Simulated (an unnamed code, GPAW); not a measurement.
# Cost against accuracy in the optics of NaTaO2 (model structure), part 2 of 2

Aim: to see which settings the spectrum of NaTaO2 (model structure) depends on, and what each costs. The structure is a model built here, which may or may not match a known phase. It was built so: All Li replaced by Na and V replaced by Ta in the R-3m structure of LiVO2. The cell is first relaxed with the unnamed code.

GPAW 26.7.0; DFT, revPBE, plane-wave PAW (GPAW data sets), scalar-relativistic, RPA, optical limit.

So far. Step 3 (Ground state): There are states at the Fermi level within the smearing, so the occupations stay smeared and the carriers get a Drude term.

### 8. A changed input

In this try the input is made faulty on purpose, to show what that does.

df.py

```python
from gpaw.response.df import DielectricFunction

df = DielectricFunction('full.gpw', frequencies={'type': 'nonlinear', 'domega0': 0.03, 'omega2': 8},
                        ecut=30,
                        eta=2.0,
                        nbands=40,
                        rate=0.2,
                        txt='df.txt')
for direction in ['x']:
    df.get_dielectric_function(xc='RPA', direction=direction, filename=f'df_{direction}.csv')
```

Command:

```bash
$ OMP_NUM_THREADS=1 python df.py
```

Numbers of over 12 decimals in the logs are rounded to 6 here.

The program printed:

```text
Using integrator: PointIntegrator
NonLinearFrequencyDescriptor(from 0.000 to 100.485 eV, 541 points)
Nonperiodic BCs:  [False False False]
Using integrator: PointIntegrator
NonLinearFrequencyDescriptor(from 0.000 to 100.485 eV, 541 points)
Nonperiodic BCs:  [False False False]
Using integrator: PointIntegrator

Calculating chi0 body with:
    Ground state adapter containing:
    Number of spins: 1
    Number of kpoints: 1728
    Number of irreducible kpoints: 189
    Number of completely occupied states: 15
    Number of partially occupied states: 18

    Linear response parametrization:
    q_c: [0.0, 0.0, 0.0]
    Number of frequency points: 541
    Planewave cutoff: 30.0
    Number of bands: 40
    Number of planewaves: 17
    Broadening (eta): 2.0

Integrating chi0 body.

Symmetries of q_c:
    Direct symmetries (Uq -> q): 12
    Indirect symmetries (TUq -> q): 0
In total 12 allowed symmetries.

189 groups of equivalent kpoints. 89.0625% reduction.

Integral kind: spectral function

Calculating chi0 optical extensions with:
    Ground state adapter containing:
    Number of spins: 1
    Number of kpoints: 1728
    Number of irreducible kpoints: 189
    Number of completely occupied states: 15
    Number of partially occupied states: 18

    Linear response parametrization:
    Number of frequency points: 541
    Planewave cutoff: 30.0
    Number of bands: 40
    Number of planewaves: 17
    Broadening (eta): 2.0
Integrating chi0 head and wings.

Symmetries of q_c:
    Direct symmetries (Uq -> q): 12
    Indirect symmetries (TUq -> q): 0
In total 12 allowed symmetries.

189 groups of equivalent kpoints. 89.0625% reduction.

Integral kind: spectral function wings

Calculating drude chi0 with:
    Number of frequency points:541
    Plasma frequency decay rate: 0.2 eV

    Ground state adapter containing:
    Number of spins: 1
    Number of kpoints: 1728
    Number of irreducible kpoints: 189
    Number of completely occupied states: 15
    Number of partially occupied states: 18

Symmetries of q_c:
    Direct symmetries (Uq -> q): 12
    Indirect symmetries (TUq -> q): 0
In total 12 allowed symmetries.

189 groups of equivalent kpoints. 89.0625% reduction.

Integral kind: intraband
Plasma frequency:
[[6.46+0.j 0.  -0.j 0.  -0.j]
 [0.  -0.j 6.46+0.j 0.  +0.j]
 [0.  -0.j 0.  +0.j 0.74-0.j]]
```

The run finished. A setting was moved off its sound value on purpose, so it serves as a test and not as the result.

The fault put into the input: a broadening of electronvolts.

The base run's input doesn't have this fault.

The Im ε has structure finer than the step of the table below, so its rows give means over 0.5 eV, whole bins alone (the curve runs from 0.619 to 27.3 eV). Peaks (eV: height): sound run 4.07: 2.61, 6.39: 3.75, 8.27: 5.90, 8.58: 5.89, 9.15: 5.85, 9.68: 6.12, 16.34: 1.85; this run 8.33: 3.16.

The runs together. Im ε against photon energy; means over each step:

```tsv
photon energy (eV)	sound run	this run
1.0	34.2	20.8
1.5	10.3	8.77
2.0	3.50	5.49
2.5	2.30	3.99
3.0	1.55	3.15
3.5	1.14	2.67
4.0	2.00	2.42
4.5	1.80	2.31
5.0	1.65	2.31
5.5	1.61	2.39
6.0	2.26	2.53
6.5	3.31	2.70
7.0	3.95	2.89
7.5	5.27	3.05
8.0	5.55	3.14
8.5	5.59	3.15
9.0	5.43	3.08
9.5	5.48	2.91
10.0	3.87	2.68
10.5	2.25	2.41
11.0	1.44	2.15
11.5	1.27	1.93
12.0	1.11	1.75
12.5	1.01	1.62
13.0	1.21	1.53
13.5	1.36	1.46
14.0	1.52	1.41
14.5	1.22	1.37
15.0	1.13	1.34
15.5	1.31	1.32
16.0	1.45	1.30
16.5	1.77	1.27
17.0	1.48	1.23
17.5	1.30	1.19
18.0	1.26	1.13
18.5	1.14	1.08
19.0	0.974	1.02
19.5	0.817	0.975
20.0	0.741	0.935
20.5	0.722	0.904
21.0	0.783	0.883
21.5	0.933	0.866
22.0	1.03	0.847
22.5	1.10	0.823
23.0	0.968	0.790
23.5	0.812	0.752
24.0	0.616	0.710
24.5	0.541	0.672
25.0	0.527	0.637
25.5	0.569	0.607
26.0	0.580	0.579
26.5	0.527	0.552
27.0	0.469	0.527
```

### 9. Coarser mesh, 8×8×8

A change of the response mesh tests the sum over the zone.

This step: DFT, revPBE, plane-wave PAW (GPAW data sets), scalar-relativistic, bands at fixed density (GPAW 26.7.0).

nscf.py

```python
from ase.dft.bandgap import bandgap
from gpaw import GPAW, FermiDirac

calc = GPAW('gs.gpw').fixed_density(kpts={'size': (8, 8, 8), 'gamma': True}, nbands=46, convergence={'bands': 40},
                                    occupations=FermiDirac(0.05), txt='nscf.txt')
print('gap (eV)', bandgap(calc, output=None)[0])
print('direct gap (eV)', bandgap(calc, direct=True, output=None)[0])
print('top band over the Fermi level (eV)', min(calc.get_eigenvalues(kpt=k)[39] for k in range(len(calc.get_ibz_k_points()))) - calc.get_fermi_level())
calc.write('full.gpw', mode='all')
```

Command:

```bash
$ OMP_NUM_THREADS=1 python nscf.py
```

The program printed:

```text
Diagonalizing LCAO Hamiltonian
Converting LCAO to pw mode
convergence criteria:
- Maximum integral of absolute [eigenst]ate change: 4e-08 eV^2 / valence electron
maximum number of iterations: 150

SCF iterations
|iter     |      energy | eigst |  dens |
|iter:   1||             | +3.07 |       |
|iter:   2||             | +1.78 |       |
|iter:   3||             | +0.78 |       |
[...]
|iter:  10||             | -6.45 |       |
|iter:  11||             | -7.25 |       |
|iter:  12||             | -7.82c|       |
SCF steps: 12
  __  _  _
 | _ |_)|_||  |
 |__||  | ||/\| - 26.7.0

Versions:
  Python: 3.12.14
  ASE:    3.29.0
  Numpy:  2.5.5
  Scipy:  1.18.1
  Libxc:  7.0.0

Input parameters:
  mode=PW(ecut=450.000000),
  convergence={'bands': 40},
  gpts=array([32, 32, 32]),
  kpts=MonkhorstPack(size=(8, 8, 8), gamma=True),
  maxiter=150,
  nbands=46,
  occupations=Occupations(name='fermi-dirac', width=0.05, fixmagmom=False),
  parallel={},
  xc=XC(name='revPBE')

--- standard output ---
gap (eV) 0.0
direct gap (eV) 0.0
top band over the Fermi level (eV) 27.541441
```

### 10. Dielectric function on the coarser mesh, 8×8×8

This step: DFT, revPBE, plane-wave PAW (GPAW data sets), scalar-relativistic, RPA, optical limit (GPAW 26.7.0).

df.py: that of step 8 with these lines changed.

```diff
@@ -4,3 +4,3 @@
                         ecut=30,
-                        eta=2.0,
+                        eta=0.1,
                         nbands=40,
```

Command:

```bash
$ OMP_NUM_THREADS=1 python df.py
```

The program printed:

```text
Using integrator: PointIntegrator
NonLinearFrequencyDescriptor(from 0.000 to 100.485 eV, 541 points)
Nonperiodic BCs:  [False False False]
Using integrator: PointIntegrator
NonLinearFrequencyDescriptor(from 0.000 to 100.485 eV, 541 points)
Nonperiodic BCs:  [False False False]
Using integrator: PointIntegrator

Calculating chi0 body with:
    Ground state adapter containing:
    Number of spins: 1
    Number of kpoints: 512
    Number of irreducible kpoints: 65
    Number of completely occupied states: 15
    Number of partially occupied states: 18

[...]
Integral kind: spectral function wings

Calculating drude chi0 with:
    Number of frequency points:541
    Plasma frequency decay rate: 0.2 eV

    Ground state adapter containing:
    Number of spins: 1
    Number of kpoints: 512
    Number of irreducible kpoints: 65
    Number of completely occupied states: 15
    Number of partially occupied states: 18

Symmetries of q_c:
    Direct symmetries (Uq -> q): 12
    Indirect symmetries (TUq -> q): 0
In total 12 allowed symmetries.

65 groups of equivalent kpoints. 87.3046875% reduction.

Integral kind: intraband
Plasma frequency:
[[7.55+0.j 0.  +0.j 0.  +0.j]
 [0.  +0.j 7.55+0.j 0.  +0.j]
 [0.  +0.j 0.  +0.j 0.83-0.j]]
```

The sum runs over mesh points 0.31 Å⁻¹ apart with no interpolation, so peaks are partly noise of the mesh, and the Drude plasma energy, a sum over the Fermi surface, isn't converged.

The Im ε has structure finer than the step of the table below, so its rows give means over 1 eV, whole bins alone (the curve runs from 0.619 to 27.3 eV). Peaks (eV: height): base run 4.1: 2.61, 6.4: 3.75, 8.3: 5.90, 8.6: 5.89, 9.2: 5.85, 9.7: 6.12, 16.3: 1.85; dielectric function on the coarser mesh, 8×8×8 4.1: 2.92, 5.2: 2.27, 6.1: 3.31, 7.1: 5.22, 8.1: 6.18, 9.0: 6.28, 16.1: 1.94.

The runs together. The Im ε by photon energy; means over each step:

```tsv
photon energy (eV)	base run	dielectric function on the coarser mesh, 8×8×8
2	4.12	6.46
3	1.59	1.82
4	1.74	1.84
5	1.61	1.77
6	2.43	2.31
7	4.13	4.10
8	5.43	5.67
9	5.40	5.34
10	4.02	3.97
11	1.56	1.63
12	1.10	0.988
13	1.19	1.33
14	1.44	1.40
15	1.18	1.10
16	1.51	1.63
17	1.49	1.51
18	1.25	1.21
19	0.966	1.01
20	0.756	0.742
21	0.793	0.774
22	1.02	1.06
23	0.983	0.959
24	0.633	0.642
25	0.531	0.537
26	0.575	0.575
```

### 11. Outcome

**Reading.** The carriers' damping of 0.2 eV is typed, not computed; it shapes the response at the lowest energies. The run has no spin polarisation; magnetic order or correlation, untested here, could change the spectrum. Spin-orbit coupling is left out although heavy atoms are present. The curves end at 27 eV, about where the summed bands run out. In this version of GPAW the matrix elements of the optical limit are incomplete, which can lower ε − 1 by up to a tenth where first-row anions or d states rule, and shift it by more in d metals. GPAW's carrier term has the form −ωp²/(ω + i·rate)², which damps like twice the rate and fails at low energy, so the curves leave the lowest energies out. In the base run the sum runs over mesh points 0.21 Å⁻¹ apart with no interpolation, so peaks are partly noise of the mesh, and the Drude plasma energy, a sum over the Fermi surface, isn't converged.

[Machine, clock and banner lines and Python warnings are left out of the logs.]

[Logs are printed without paths, hosts, clocks, repeated set-up lines and the standing remarks that a program may print on its own settings, such as how far it seeks lower states.]

[Hosts, paths, dates, database ids (printed as entryN), source tags and the programs' standing remarks are cut or masked in the printed files.]
